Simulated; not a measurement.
# Charge state +1 of H_i (bond centre, by F) in NaF (Fm-3m)

Aim: the structure, spin and electronic states of H_i (bond centre, by F) in NaF (Fm-3m) with charge +1. The model is a cell of 54 host atoms with 1 H put in.

Main program and level: unnamed code; plane-wave PAW DFT, PBEsol; relaxation and single points of a defect supercell at fixed charge in a uniform background.

## (1) The starting structure

The cell holds 55 atoms: 27 Na, 27 F and 1 H. Its edges and angles: a = 9.817 Å, b = 9.817 Å, c = 9.817 Å, α = 60.0°, β = 60.0°, γ = 60.0°. It derives from NaF (space group Fm-3m). Nearest the centre at fractional (0.417, 0.583, 0.583): H55 at 0.00 Å, F28 at 1.16 Å, Na35 at 1.16 Å, Na51 at 2.59 Å, Na47 at 2.59 Å, Na29 at 2.59 Å, Na33 at 2.59 Å, F30 at 2.59 Å. The cell carries charge +1.

Known beforehand: the electronic dielectric constant, 1.89, and the static one, 5.29, from a response run on this crystal (DFPT, PBEsol) at that run's own cell.

The cell's shortest repeat is 9.8 Å.

## (2) Relaxing the atoms, PBEsol

Random displacements of about 0.05 Å break the site symmetry at the start, so that the relaxation can reach a distorted minimum if there is one. Forces are taken at the zone centre alone. The cell holds 1 electron fewer than the neutral one, with a uniform background that keeps it neutral on the whole.

Contents of qp1.relax_smeared/input.yaml:

```yaml
crystal:
  lattice:
    - [0.0, 6.94172331, 6.94172331]
    - [6.94172331, 0.0, 6.94172331]
    - [6.94172331, 6.94172331, 0.0]
  atoms:
    - { symbol: Na, position: [0.0, 0.0, 0.0] }
    - { symbol: F, position: [0.16666667, 0.16666667, 0.16666667] }
    - { symbol: Na, position: [0.0, 0.0, 0.33333333] }
    - { symbol: F, position: [0.16666667, 0.16666667, 0.5] }
    - { symbol: Na, position: [0.0, 0.0, 0.66666667] }
    - { symbol: F, position: [0.16666667, 0.16666667, 0.83333333] }
    - { symbol: Na, position: [0.0, 0.33333333, 0.0] }
    - { symbol: F, position: [0.16666667, 0.5, 0.16666667] }
    - { symbol: Na, position: [0.0, 0.33333333, 0.33333333] }
    - { symbol: F, position: [0.16666667, 0.5, 0.5] }
    - { symbol: Na, position: [0.0, 0.33333333, 0.66666667] }
    - { symbol: F, position: [0.16666667, 0.5, 0.83333333] }
    - { symbol: Na, position: [0.0, 0.66666667, 0.0] }
    - { symbol: F, position: [0.16666667, 0.83333333, 0.16666667] }
    - { symbol: Na, position: [0.0, 0.66666667, 0.33333333] }
    - { symbol: F, position: [0.16666667, 0.83333333, 0.5] }
    - { symbol: Na, position: [0.0, 0.66666667, 0.66666667] }
    - { symbol: F, position: [0.16666667, 0.83333333, 0.83333333] }
    - { symbol: Na, position: [0.33333333, 0.0, 0.0] }
    - { symbol: F, position: [0.5, 0.16666667, 0.16666667] }
    - { symbol: Na, position: [0.33333333, 0.0, 0.33333333] }
    - { symbol: F, position: [0.5, 0.16666667, 0.5] }
    - { symbol: Na, position: [0.33333333, 0.0, 0.66666667] }
    - { symbol: F, position: [0.5, 0.16666667, 0.83333333] }
    - { symbol: Na, position: [0.33333333, 0.33333333, 0.0] }
    - { symbol: F, position: [0.5, 0.5, 0.16666667] }
    - { symbol: Na, position: [0.33333333, 0.33333333, 0.33333333] }
    - { symbol: F, position: [0.5, 0.5, 0.5] }
    - { symbol: Na, position: [0.33333333, 0.33333333, 0.66666667] }
    - { symbol: F, position: [0.5, 0.5, 0.83333333] }
    - { symbol: Na, position: [0.33333333, 0.66666667, 0.0] }
    - { symbol: F, position: [0.5, 0.83333333, 0.16666667] }
    - { symbol: Na, position: [0.33333333, 0.66666667, 0.33333333] }
    - { symbol: F, position: [0.5, 0.83333333, 0.5] }
    - { symbol: Na, position: [0.33333333, 0.66666667, 0.66666667] }
    - { symbol: F, position: [0.5, 0.83333333, 0.83333333] }
    - { symbol: Na, position: [0.66666667, 0.0, 0.0] }
    - { symbol: F, position: [0.83333333, 0.16666667, 0.16666667] }
    - { symbol: Na, position: [0.66666667, 0.0, 0.33333333] }
    - { symbol: F, position: [0.83333333, 0.16666667, 0.5] }
    - { symbol: Na, position: [0.66666667, 0.0, 0.66666667] }
    - { symbol: F, position: [0.83333333, 0.16666667, 0.83333333] }
    - { symbol: Na, position: [0.66666667, 0.33333333, 0.0] }
    - { symbol: F, position: [0.83333333, 0.5, 0.16666667] }
    - { symbol: Na, position: [0.66666667, 0.33333333, 0.33333333] }
    - { symbol: F, position: [0.83333333, 0.5, 0.5] }
    - { symbol: Na, position: [0.66666667, 0.33333333, 0.66666667] }
    - { symbol: F, position: [0.83333333, 0.5, 0.83333333] }
    - { symbol: Na, position: [0.66666667, 0.66666667, 0.0] }
    - { symbol: F, position: [0.83333333, 0.83333333, 0.16666667] }
    - { symbol: Na, position: [0.66666667, 0.66666667, 0.33333333] }
    - { symbol: F, position: [0.83333333, 0.83333333, 0.5] }
    - { symbol: Na, position: [0.66666667, 0.66666667, 0.66666667] }
    - { symbol: F, position: [0.83333333, 0.83333333, 0.83333333] }
    - { symbol: H, position: [0.416667, 0.583333, 0.583333] }
  host:
    repeats: [3, 3, 3]
    atoms:
      - { symbol: Na, position: [0.0, 0.0, 0.0] }
      - { symbol: F, position: [0.5, 0.5, 0.5] }
total_charge: 1
basis:
  ecutwfc: 420
  xc_grid: 2
hamiltonian:
  xc: pbesol
  pseudopotentials: { kind: paw, paw: { folder: soft_1 }, xc_functional: pbe }
kpoints:
  mp_grid: { grid: [1, 1, 1] }
scf:
  occupations: { method: fermi_dirac, width: 0.01 }
  max_iter: 80
output:
  forces: true
  charged_corrections:
    epsilon: 1.89
    static_epsilon: 5.29
    defect_position: [0.416667, 0.583333, 0.583333]
relax:
  f_tol: 0.01
  max_steps: 80
  random_displacement: { amplitude: 0.05, seed: 9227 }
checkpoint:
  write: "../qp1.relax_smeared.run"
  compress: false
  write_wavefunctions: true
  write_every: 100000
```

On the command line:

```bash
> dft run input.yaml --threads 4 --pin off --max-ram 7536MiB --backend cpu --events-out ev --progress --plain --runs-dir out
```

Numbers of over 12 decimals in the logs are rounded to 6 here.

Output:

```text
[... repeated set-up lines and file paths are left out, and long positions are rounded to six places ...]
Engine: dft, aarch64-unknown-linux-gnu
Pseudopotentials: kind: paw
Pseudopotential: Na, paw, valence charge 9, recommended cutoff 420 eV (normal), soft_1/Na.paw
Pseudopotential: F, paw, valence charge 7, recommended cutoff 420 eV (normal), soft_1/F.paw
Pseudopotential: H, paw, valence charge 1, recommended cutoff 420 eV (normal), soft_1/H.paw
Functional definition: PBEsol
  exchange = pbesol_x
  correlation = pbesol_c
Crystal: 55 atoms, lattice volume = 669.009 Å³
Basis set: ecut = 420 eV, 13107 PW (Γ), exchange–correlation on 144×144×144 points (8 copies of the dense FFT grid, shifted against one another)
Bands: 271, of which v1, the nominal top of the filled ones, is band 216 counted from 1 (215 counted from 0)
Symmetry: 1 space group operations
k-points: 1
Non-local potential: Na, projectors of the file, l = 0: 3, l = 1: 2, l = 2: 1
Non-local potential: F, projectors of the file, l = 0: 2, l = 1: 2, l = 2: 1
Non-local potential: H, projectors of the file, l = 0: 2, l = 1: 1
PAW form: soft (Blöchl's): semilocal exchange-correlation on the pseudo side does not see the compensation charge
PAW frozen core: Na, regenerated for the run's functional, and the local potential with it (the file was generated under x = pbe(κ = 0.804, μ = 0.219515), c = pbe(β = 0.066725))
PAW frozen core: F, regenerated for the run's functional, and the local potential with it (the file was generated under x = pbe(κ = 0.804, μ = 0.219515), c = pbe(β = 0.066725))
PAW one-centre angular grid: Na, 110 points (default); XC on 64 Gauss nodes
PAW one-centre angular grid: F, 110 points (default); XC on 64 Gauss nodes
PAW one-centre angular grid: H, 110 points (default); XC on 64 Gauss nodes
Initial density: superposition of atomic densities (chi_scale 0.1, normalization cell, long waves kept (reshape's long-wave potential 0.06 eV rms))
Initial wavefunctions: pseudopotential atomic-orbital guess
Functional: x = pbesol(κ = 0.804, μ = 0.123457), c = pbesol(β = 0.046)
SCF iter   1: F=—  HF=-61620.431846 eV  |F-HF|=—  |Δ(HF+E_count)|=         —  Δρ=2.12e-1  dr2=2.15e2  ethr=3.10e-3  ⟨swp⟩=6.0  Hψ=1039  notcnv=0
preconditioner: auto → Resta (q_TF=auto, 2.536 Å⁻¹)  ε∞=3.1  [insulator: Δε(μ)=2.683 eV  Ē_g=14.700 eV  σ=0.010 eV  W_gap=1.00  n_scr=168 (ndim 8)  ℏωp=21.1 eV  f_vac=0.000  D(μ)=0.00/eV (n_scr^D=0)  ε∞_Penn≈3.1]
SCF iter   2: F=—  HF=-61555.626119 eV  |F-HF|=—  |Δ(HF+E_count)|=    6.48e1  Δρ=6.25e-2  dr2=2.90e1  ethr=3.10e-3  ⟨swp⟩=3.0  Hψ=546  notcnv=0  defer=46
SCF iter   3: F=—  HF=-61545.762166 eV  |F-HF|=—  |Δ(HF+E_count)|=    9.86e0  Δρ=1.76e-2  dr2=2.88e0  ethr=3.10e-3  ⟨swp⟩=4.0  Hψ=438  notcnv=0  defer=46
SCF iter   4: F=—  HF=-61544.713807 eV  |F-HF|=—  |Δ(HF+E_count)|=    1.05e0  Δρ=4.29e-3  dr2=1.40e-1  ethr=6.66e-4  ⟨swp⟩=3.0  Hψ=407  notcnv=0  defer=46
SCF iter   5: F=—  HF=-61544.695158 eV  |F-HF|=—  |Δ(HF+E_count)|=   1.86e-2  Δρ=1.54e-3  dr2=2.30e-2  ethr=3.24e-5  ⟨swp⟩=3.0  Hψ=507  notcnv=0  defer=46
SCF iter   6: F=—  HF=-61544.692145 eV  |F-HF|=—  |Δ(HF+E_count)|=   3.01e-3  Δρ=3.22e-4  dr2=1.57e-3  ethr=5.33e-6  ⟨swp⟩=4.0  Hψ=437  notcnv=0  defer=46
SCF iter   7: F=—  HF=-61544.692753 eV  |F-HF|=—  |Δ(HF+E_count)|=   6.08e-4  Δρ=1.44e-4  dr2=1.14e-4  ethr=3.64e-7  ⟨swp⟩=2.0  Hψ=537  notcnv=0  defer=46
SCF iter   8: F=—  HF=-61544.692739 eV  |F-HF|=—  |Δ(HF+E_count)|=   1.45e-5  Δρ=6.27e-5  dr2=1.89e-5  ethr=2.63e-8  ⟨swp⟩=2.0  Hψ=441  notcnv=0  defer=46
SCF iter   9: F=-61544.692738 eV  HF=-61544.692738 eV  |F-HF|=5.17e-8  |Δ(HF+E_count)|=   1.02e-6  Δρ=1.18e-5  dr2=1.20e-6  ethr=5.79e-10  ⟨swp⟩=3.0  Hψ=940  notcnv=0
SCF 1 converged in 9 iterations: F = -61544.692738 eV  dr2 = 1.20e-6
  greatest PAW one-centre occupation: 1.006 electrons in one spin orbital (limit 2), on the Na atom at site 34 (counted from 0), in its partial waves of l = 1
relax step   1: F+E_penalty+E_count = -61544.69273771 eV  Δ(F+E_penalty+E_count) = +0.000e0 eV  max|allowed force component| = 1.289e1 eV/Å  Δτ_max = 0.0000 Å  (9 SCF iters, dr2 threshold 2.50e-6 eV, accepted)
[... the SCF cycles and remarks between the steps are left out from here to the last step ...]
relax step   2: F+E_penalty+E_count = -61546.85546751 eV  Δ(F+E_penalty+E_count) = -2.163e0 eV  max|allowed force component| = 9.841e0 eV/Å  Δτ_max = 0.1549 Å  (6 SCF iters, dr2 threshold 1.00e-4 eV, accepted)
relax step   3: F+E_penalty+E_count = -61546.93060095 eV  Δ(F+E_penalty+E_count) = -7.513e-2 eV  max|allowed force component| = 2.177e1 eV/Å  Δτ_max = 0.1922 Å  (6 SCF iters, dr2 threshold 1.00e-4 eV, accepted)
relax step   4: F+E_penalty+E_count = -61548.83451942 eV  Δ(F+E_penalty+E_count) = -1.904e0 eV  max|allowed force component| = 1.384e0 eV/Å  Δτ_max = 0.1910 Å  (6 SCF iters, dr2 threshold 1.00e-4 eV, accepted)
relax step   5: F+E_penalty+E_count = -61549.09118877 eV  Δ(F+E_penalty+E_count) = -2.567e-1 eV  max|allowed force component| = 3.943e-1 eV/Å  Δτ_max = 0.2000 Å  (6 SCF iters, dr2 threshold 1.00e-4 eV, accepted)
relax step   6: F+E_penalty+E_count = -61549.21214813 eV  Δ(F+E_penalty+E_count) = -1.210e-1 eV  max|allowed force component| = 4.298e-1 eV/Å  Δτ_max = 0.2000 Å  (6 SCF iters, dr2 threshold 9.72e-6 eV, accepted)
relax step   7: F+E_penalty+E_count = -61549.33587322 eV  Δ(F+E_penalty+E_count) = -1.237e-1 eV  max|allowed force component| = 9.616e-1 eV/Å  Δτ_max = 0.1979 Å  (6 SCF iters, dr2 threshold 1.50e-5 eV, accepted)
relax step   8: F+E_penalty+E_count = -61549.47222605 eV  Δ(F+E_penalty+E_count) = -1.364e-1 eV  max|allowed force component| = 9.848e-1 eV/Å  Δτ_max = 0.2000 Å  (6 SCF iters, dr2 threshold 1.00e-4 eV, accepted)
relax step   9: F+E_penalty+E_count = -61549.65372172 eV  Δ(F+E_penalty+E_count) = -1.815e-1 eV  max|allowed force component| = 5.202e-1 eV/Å  Δτ_max = 0.1920 Å  (6 SCF iters, dr2 threshold 1.00e-4 eV, accepted)
relax step  10: F+E_penalty+E_count = -61549.84728785 eV  Δ(F+E_penalty+E_count) = -1.936e-1 eV  max|allowed force component| = 5.780e-1 eV/Å  Δτ_max = 0.2000 Å  (6 SCF iters, dr2 threshold 7.55e-5 eV, accepted)
relax step  11: F+E_penalty+E_count = -61550.01094710 eV  Δ(F+E_penalty+E_count) = -1.637e-1 eV  max|allowed force component| = 4.511e-1 eV/Å  Δτ_max = 0.2000 Å  (6 SCF iters, dr2 threshold 9.32e-5 eV, accepted)
relax step  12: F+E_penalty+E_count = -61550.05936194 eV  Δ(F+E_penalty+E_count) = -4.841e-2 eV  max|allowed force component| = 1.727e-2 eV/Å  Δτ_max = 0.1725 Å  (5 SCF iters, dr2 threshold 1.00e-4 eV, accepted)
relax step  13: F+E_penalty+E_count = -61550.05936729 eV  Δ(F+E_penalty+E_count) = -5.355e-6 eV  max|allowed force component| = 1.651e-2 eV/Å  Δτ_max = 0.0000 Å  (4 SCF iters, accepted)
SCF iter   1: F=—  HF=-61550.059470 eV  |F-HF|=—  |Δ(HF+E_count)|=         —  Δρ=9.87e-4  dr2=2.36e-3  ethr=6.76e-6  ⟨swp⟩=5.0  Hψ=716  notcnv=0  defer=46
SCF iter   2: F=—  HF=-61550.058873 eV  |F-HF|=—  |Δ(HF+E_count)|=   5.97e-4  Δρ=4.94e-4  dr2=5.70e-4  ethr=5.45e-7  ⟨swp⟩=2.0  Hψ=426  notcnv=0  defer=46
SCF iter   3: F=—  HF=-61550.058730 eV  |F-HF|=—  |Δ(HF+E_count)|=   1.43e-4  Δρ=1.71e-4  dr2=1.14e-4  ethr=1.32e-7  ⟨swp⟩=3.0  Hψ=379  notcnv=0  defer=46
SCF iter   4: F=—  HF=-61550.058694 eV  |F-HF|=—  |Δ(HF+E_count)|=   3.67e-5  Δρ=2.39e-5  dr2=3.15e-6  ethr=2.64e-8  ⟨swp⟩=3.0  Hψ=382  notcnv=0  defer=46
SCF iter   5: F=—  HF=-61550.059739 eV  |F-HF|=—  |Δ(HF+E_count)|=   1.05e-3  Δρ=6.14e-6  dr2=1.95e-7  ethr=7.30e-10  ⟨swp⟩=3.0  Hψ=518  notcnv=0  defer=46
SCF iter   6: F=-61550.059740 eV  HF=-61550.059740 eV  |F-HF|=7.03e-8  |Δ(HF+E_count)|=   1.31e-7  Δρ=4.77e-6  dr2=8.34e-8  ethr=2.31e-11  ⟨swp⟩=4.0  Hψ=788  notcnv=0
SCF 14 converged in 6 iterations: F = -61550.059740 eV  dr2 = 8.34e-8
relax step  14: F+E_penalty+E_count = -61550.05973954 eV  Δ(F+E_penalty+E_count) = -3.723e-4 eV  max|allowed force component| = 2.386e-3 eV/Å  Δτ_max = 0.0172 Å  (6 SCF iters, accepted)
NSCF: frozen V_eff on 1 k-points
the band table was solved once a step of the walk had ended and its energy, with any forces and stress, was formed, with the checks that follow a solve (964 applications of the Hamiltonian). They found nothing against the state; [...]
SCF converged after 6 iterations
Free energy (F): -61550.059740 eV
Harris-Foulkes:  -61550.059740 eV  (|F-HF|=7.03e-8)
Internal energy: -61550.059740 eV  (E = F + TS)
E sigma→0 (E₀):  -61550.059740 eV
Fermi energy:    3.997167 eV
--- Per-component energies (eV) ---
  E_band       = -6319.361628
  E_kinetic    = 8435.596257
  E_local      = -50054.712800  (includes V_loc(G=0)·N_el)
  E_nonlocal   = 9891.444946
  E_hartree    = 16977.438714
  E_xc         = -3064.457407
  E_vxc        = -3958.062608  (∫ρ·V_xc dr)
  E_paw        = -12997.966787  (= ΣΔE_a)
  E_vpaw       = -4588.512513  (= ΣTr[D̂ρ^β])
  E_aug_tail   = 0.019459  (compensation charges beyond the density's cutoff)
  E_ewald      = -30740.044805
  E_core_change = 2.622685  (= ΣΔE_core)
  E_smearing   = -0.000000  (= −TS)
  E_closure    = 0.000000  (closes the sum)
  E_deformation_potential = 12.928657  (in the stress; not in F)
  Σ components = -61550.059740   (vs F -61550.059740, Δ=0.00e0)
--- Forces (eV/Å), atoms counted from 1 ---
  atom   1  Na    -0.00010016    -0.00014872     0.00005369
  atom   2  F      0.00006915     0.00017828    -0.00009899
  [... 9 atoms left out ...]
  atom  12  F      0.00131916     0.00050910    -0.00155366
  [... 3 atoms left out ...]
  atom  16  F      0.00005623    -0.00005522     0.00003620
  [... 11 atoms left out ...]
  atom  28  F     -0.00009628     0.00074922    -0.00007074
  atom  29  Na    -0.00234543    -0.00007083    -0.00238572
  [... 3 atoms left out ...]
  atom  33  Na     0.00034496     0.00074774    -0.00016465
  atom  34  F     -0.00016209    -0.00014710    -0.00014354
  atom  35  Na     0.00198874    -0.00041929     0.00231517
  [... 11 atoms left out ...]
  atom  47  Na     0.00019280    -0.00055007    -0.00020975
  [... 3 atoms left out ...]
  atom  51  Na    -0.00038062     0.00003181     0.00003945
  [... 3 atoms left out ...]
  atom  55  H      0.00070844     0.00122560    -0.00087804
  max |Σ_I F_I| component: 3.73e-5 eV/Å
--- Charged-cell corrections in eV (Makov–Payne, q = +1.000 e, ε = 5.290) ---
  F (periodic)     = -61550.059740  (uncorrected; the corrections below are reported, never added to it)
  E_corr1          = +0.449464  (monopole, q²α_M/2εL)
  F Makov-Payne    = -61549.610275  (F + E_corr1; no measured alignment; for a localised charge, not one spread in a band: unchecked)
  no potential alignment in this run, which stands beside a crystal: run the host's input off dft write-host-input, and read the two finished runs by dft place-levels (neither reads a slab, a wire or a sheet, whose cell leaves a vacuum)
--- Band table (eV) ---
  k-point 0: bands = ["-46.1204", "-46.1198", "-45.9754", "-45.9740", [... 263 left out ...] "14.9732", "14.9931", "15.7117", "15.7126"]
--- Relaxed structure (14 steps of the walk, 14 accepted, 0 SCFs on fresh bases) ---
  F+E_penalty+E_count = -61550.05973954 eV   max|allowed force component| = 2.386e-3 eV/Å
  atoms:
    - { symbol: Na, position: [-0.001761, 0.002173, 0.001014] }
    - { symbol: F, position: [0.169277, 0.174237, 0.157683] }
    [... 9 atoms left out ...]
    - { symbol: F, position: [0.218869, 0.502245, 0.780262] }
    [... 3 atoms left out ...]
    - { symbol: F, position: [0.171812, 0.836865, 0.499317] }
    [... 11 atoms left out ...]
    - { symbol: F, position: [0.453381, 0.502249, 0.545735] }
    - { symbol: Na, position: [0.335844, 0.294630, 0.663420] }
    [... 3 atoms left out ...]
    - { symbol: Na, position: [0.327966, 0.673009, 0.329592] }
    - { symbol: F, position: [0.509151, 0.841134, 0.490114] }
    - { symbol: Na, position: [0.335856, 0.709707, 0.663443] }
    [... 11 atoms left out ...]
    - { symbol: Na, position: [0.669628, 0.331345, 0.671261] }
    [... 3 atoms left out ...]
    - { symbol: Na, position: [0.674186, 0.676008, 0.325049] }
    [... 3 atoms left out ...]
    - { symbol: H, position: [0.336100, 0.502291, 0.662942] }
```

Wall time 52 s (4 threads of Arm Neoverse V2, shared host); peak memory 0.93 GiB; 3.3 min of CPU time.

The steps of the relaxation:

```csv
step,energy less that of the first step (eV),largest force component (eV/Å)
1,0.0000,12.8868
2,-2.1627,9.8406
3,-2.2379,21.7705
4,-4.1418,1.3840
5,-4.3985,0.3943
6,-4.5194,0.4298
7,-4.6431,0.9616
8,-4.7795,0.9848
9,-4.9610,0.5202
10,-5.1545,0.5780
11,-5.3182,0.4511
12,-5.3666,0.0173
13,-5.3666,0.0165
14,-5.3670,0.0024
```

The atoms that moved most (Å, from the sites as typed, ahead of the random displacement, the mean shift of all atoms taken out):

```csv
atom,dx,dy,dz,length
H55,-0.002,-0.001,-1.133,1.133
F12,-0.345,-0.001,0.366,0.503
F28,0.341,-0.001,-0.320,0.467
Na35,0.284,0.000,0.305,0.417
Na29,-0.284,0.000,-0.263,0.387
Na51,0.015,0.000,0.106,0.107
F34,-0.007,0.000,0.106,0.106
Na13,0.086,0.000,0.036,0.093
```

The largest force component ends at 0.0024 eV/Å, within the tolerance of 0.01 eV/Å. The energy fell by 5.37 eV, counted from the randomly displaced start.

Neighbours of H55 at the end:

```csv
atom,distance (Å)
F28,1.151
F12,1.151
Na35,2.037
Na29,2.038
F16,2.826
F10,2.827
F30,2.829
F24,2.829
Na33,2.858
Na47,2.860
Na17,2.861
Na25,2.863
```

Among the atoms that came to bonding distance: F12–H55 1.15 Å (from 2.59).

(Continued in part 2 of 2.)

[Logs are printed without paths, hosts, clocks, repeated set-up lines and the standing remarks that a program may print on its own settings, such as how far it seeks lower states.]

[Hosts, paths, dates, database ids (printed as entryN), source tags and the programs' standing remarks are cut or masked in the printed files.]

[A defect's name tells the site on which it was built; relaxed atoms can leave that site.]

[For some hosts the program warned that the k-mesh of the response run may be too coarse for force constants and the static dielectric constant; such warnings are not shown here.]
